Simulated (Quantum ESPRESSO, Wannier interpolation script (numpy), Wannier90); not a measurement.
# Strain and the Hall conductivities of Pt, part 2 of 2

Aim: follow the Hall conductivities of Pt as the cell is strained.

Quantum ESPRESSO and Wannier90; PBE, plane waves, spinors with spin–orbit coupling; Wannier interpolation.

So far. Step 6 (Berry-phase sums): On the meshes from coarse to fine the spin Hall component z:xy at 300 K reads 2162, 2162 and 2162 (hbar/e) S/cm. The last step changes it by under 1 %, so at the Fermi energy the sum has settled for this model. Step 7 (Self-consistent run, Quantum ESPRESSO): The run, held to time reversal, converged; its Fermi energy lies at 23.64 eV on this program's zero.

## Step 9: Sums over the zone

Level of this step: Wannier interpolation of PBE plane-wave DFT on spinors with spin-orbit coupling, PseudoDojo norm-conserving fully relativistic potentials; rigid bands, intrinsic parts (Wannier interpolation script (numpy)).

The same sums are made on Wannier90's model.

Contents of berry.in:

```
seed = w
model = wannier90
reduce_mesh = true
fermi_energy = 23.63942
temperature = 300
threads = 4
electrons = 10
meshes = 36 36 36  72 72 72  114 114 114
outer_window = 13.17 65.12
frozen_window = 13.17 26.64
broadening = 0.05
```

On the command line:

```console
$ python berry.py berry.in
```

Log:

```text
Wannier interpolation of Berry-phase quantities

 bands 38, functions 18, k-points 216 (6 6 6), neighbours 12
 states in the outer window: 32 to 36; frozen: 10 to 12
 subspace: Omega_I = 14.1332 A^2 [...]; least singular value of the projections 1.25e-01; [...]; share on the trial orbitals 0.9937
 total spread 24.2432 A^2
   n      centre (A)                     spread (A^2)
   1    0.0000    0.0000    0.0000     1.8448
   2    0.0000    0.0000    0.0000     1.8448
   3    0.0000    0.0000    0.0000     2.0985
   4    0.0000    0.0000    0.0000     2.0985
   5    0.0000    0.0000    0.0000     2.0381
   6    0.0000    0.0000    0.0000     2.0381
[...]
sums are averaged over 32 operations of the point group (16 with time reversal)
 Fermi level of the model for 10 electrons at 300 K: 23.6574 eV (+18 meV from the typed one)
 model ready after 5 s

 anomalous Hall conductivity at the Fermi level (S/cm)
   mesh            T = 0: yz          zx          xy    |  T: yz          zx          xy       seconds   points summed
   36   36   36          0.0         0.0         0.0  |         0.0         0.0         0.0       6.4     46656
   72   72   72          0.0         0.0         0.0  |         0.0         0.0         0.0       6.5     35208
  114  114  114          0.0         0.0         0.0  |         0.0         0.0         0.0      16.3    118800
 mesh 36 36 36: spin Hall z:xy x:yz y:zx    2260.0    1940.1    1974.8; orbital     927.4     345.9     820.5; Nernst   0.000   0.000   0.000
 mesh 72 72 72: spin Hall z:xy x:yz y:zx    2258.4    1940.4    1974.5; orbital     923.9     344.9     821.6; Nernst   0.000   0.000   0.000
 mesh 114 114 114: spin Hall z:xy x:yz y:zx    2257.8    1938.7    1972.6; orbital     924.3     346.4     818.0; Nernst   0.000   0.000   0.000
 largest part removed by the averaging on the shifted mesh 36 36 36 (noise of model and mesh): ahc 0, shc 4, ohc 13

 at the Fermi level, T = 300 K: states below 10.000, density of states 1.672 /eV a cell
[...]
plasma energies xx yy zz (eV):    7.509    7.509    7.629
[...]
spin Hall conductivity ((hbar/e) S/cm); rows current, columns field
   x         0.0        0.0        0.0
             0.0        0.0     1938.7
             0.0    -1972.6        0.0
   y         0.0        0.0    -1938.7
             0.0        0.0        0.0
          1972.6        0.0        0.0
   z         0.0     2257.8        0.0
         -2257.8        0.0        0.0
             0.0        0.0        0.0
 orbital (atom-centred) Hall conductivity ((hbar/e) S/cm); rows current, columns field
   x         0.0        0.0        0.0
             0.0        0.0      346.4
             0.0     -818.0        0.0
   y         0.0        0.0     -346.4
             0.0        0.0        0.0
           818.0        0.0        0.0
   z         0.0      924.3        0.0
          -924.3        0.0        0.0
             0.0        0.0        0.0
[...]
done after 34 s
```

Wall time 34 s (4 threads of Intel Xeon Platinum 8488C (Sapphire Rapids), shared host); peak memory 0.33 GiB.

The model follows the run's bands within 1.5 eV of the Fermi energy to 4.8 meV r.m.s. and 21 meV at worst, inside the 50 and 400 meV that were set as limits.

On the meshes from coarse to fine the spin Hall component z:xy at 300 K reads 2260, 2258 and 2258 (hbar/e) S/cm. The last step changes it by under 1 %, so at the Fermi energy the sum has settled for this model.

## Step 10: The other members

The remaining members follow the same steps, on meshes that follow the cell. Their meshes and the values on the three meshes of the zone sum are listed; a run whose values don't stand shows the reason.

| run | SCF mesh | Wannier mesh | finest sum | spin Hall value on the three meshes |
| --- | --- | --- | --- | --- |
| axial strain -0.030 | 9×9×9 | 6×6×6 | 114×114×114 | 2259, 2260, 2260 |
| axial strain -0.020 | 9×9×9 | 6×6×6 | 114×114×114 | 2249, 2249, 2249 |
| axial strain -0.010 | 9×9×9 | 6×6×6 | 114×114×114 | 2221, 2221, 2219 |
| axial strain +0.010 | 9×9×9 | 6×6×6 | 114×114×114 | 2095, 2096, 2094 |
| axial strain +0.020 | 9×9×9 | 6×6×6 | 114×114×114 | 2014, 2014, 2014 |
| axial strain +0.030 | 9×9×9 | 6×6×6 | 114×114×114 | 1920, 1919, 1919 |
| axial strain +0.040 | 9×9×9 | 6×6×6 | 114×114×114 | 1823, 1822, 1823 |

## Step 11: Trends

```csv
run,spin Hall conductivity ((hbar/e) S/cm),"miss along the path near the Fermi energy, r.m.s. (eV)"
unstrained,2162,0.0055
axial strain -0.040,2258,0.0048
axial strain -0.030,2260,0.0066
axial strain -0.020,2249,0.0037
axial strain -0.010,2219,0.0042
axial strain +0.010,2094,0.0081
axial strain +0.020,2014,0.0083
axial strain +0.030,1919,0.0091
axial strain +0.040,1823,0.0093
```

The runs together, line z:xy. The spin Hall conductivity, z:xy by shift of the Fermi energy, zero at the neutral filling; values in (hbar/e) S/cm:

```csv
shift of the Fermi energy (eV),unstrained,axial strain -0.040,axial strain -0.030,axial strain -0.020,axial strain -0.010,axial strain +0.010
-1.4,-230,178,133,46.2,-89.3,-357
-1.2,5.30,302,230,182,94.3,-80.4
-1.0,249,469,401,343,298,170
-0.8,462,735,655,581,509,434
-0.6,726,1027,940,858,782,675
-0.4,1016,1386,1281,1184,1092,956
-0.2,1593,1894,1830,1758,1676,1522
0.0,2162,2258,2260,2249,2219,2094
0.2,2081,2145,2154,2145,2125,2032
0.4,1781,1781,1808,1810,1807,1752
0.6,1446,1362,1402,1426,1445,1443
0.8,1148,1026,1047,1060,1095,1186
1.0,880,796,808,820,854,902
1.2,731,670,684,694,715,754
1.4,628,572,582,590,609,652
```

The three components z:xy, x:yz and y:zx, in (ħ/e) S/cm:

```
                run  z:xy  x:yz  y:zx
         unstrained  2162  2162  2162
axial strain -0.040  2258  1939  1973
axial strain -0.030  2260  2002  2030
axial strain -0.020  2249  2064  2083
axial strain -0.010  2219  2118  2127
axial strain +0.010  2094  2192  2180
axial strain +0.020  2014  2206  2184
axial strain +0.030  1919  2211  2183
axial strain +0.040  1823  2212  2176
```

## Step 12: A fit, tried on a run left out

If no state crosses the Fermi energy abruptly, the value should move smoothly with the strain ε, and a parabola σ = c0 + c1 ε + c2 ε² should hold the slope and its change. Runs flagged as in doubt, or whose last mesh step exceeds 10 %, are not used. The run “axial strain +0.030” is left out of the fit.

```csv
ε,computed ((hbar/e) S/cm),fit,residual
-0.040,2258,2262,-4
-0.030,2260,2261,-1
-0.020,2249,2243,6
-0.010,2219,2211,8
0.000,2162,2163,-1
0.010,2094,2100,-6
0.020,2014,2021,-7
0.040,1823,1818,5
```

Least squares gives c0 = 2163, c1 = -5555 and c2 = -76690 (hbar/e) S/cm, with an r.m.s. residual of 5.3. At ε = 0.030 the fit gives (2163) + (-5555) × (0.030) + (-76690) × (0.030)² = 1927, and the run left out has 1919.

## Step 13: Summary of results

```
spin Hall conductivity z:xy, unstrained          : 2162 (hbar/e) S/cm
spin Hall conductivity z:xy, axial strain -0.040 : 2258 (hbar/e) S/cm
spin Hall conductivity z:xy, axial strain -0.030 : 2260 (hbar/e) S/cm
spin Hall conductivity z:xy, axial strain -0.020 : 2249 (hbar/e) S/cm
spin Hall conductivity z:xy, axial strain -0.010 : 2219 (hbar/e) S/cm
spin Hall conductivity z:xy, axial strain +0.010 : 2094 (hbar/e) S/cm
spin Hall conductivity z:xy, axial strain +0.020 : 2014 (hbar/e) S/cm
spin Hall conductivity z:xy, axial strain +0.030 : 1919 (hbar/e) S/cm
spin Hall conductivity z:xy, axial strain +0.040 : 1823 (hbar/e) S/cm
```

The component that moves most, z:xy, spans 1823 to 2260 (ħ/e) S/cm over the 9 runs whose values stand. The fit misses the run left out by 8 (hbar/e) S/cm, against a spread of 437 over the series. All runs share the errors of the recipe, which such a test can't show. The non-self-consistent and interface steps are shown for the first run alone. Axial strain changes the main axis by the stated share at fixed volume. Only the intrinsic part is computed; wherever there are carriers, scattering adds side-jump and skew parts of either sign.

[Logs and program files are shortened in this print: banners, set-up blocks, solver, clock and traceback lines can be left out without a mark of their own.]

[Logs are printed without paths, hosts, clocks, repeated set-up lines and the standing remarks that a program may print on its own settings, such as how far it seeks lower states.]

[Hosts, paths, dates, database ids (printed as entryN), source tags and the programs' standing remarks are cut or masked in the printed files.]

[Where a cell is said to come from a database of computed structures, the database is the Materials Project.]

[Lattice constants of own cells that a recipe calls measured were typed without a cited source.]

[This study's Quantum ESPRESSO runs used version 7.5.]
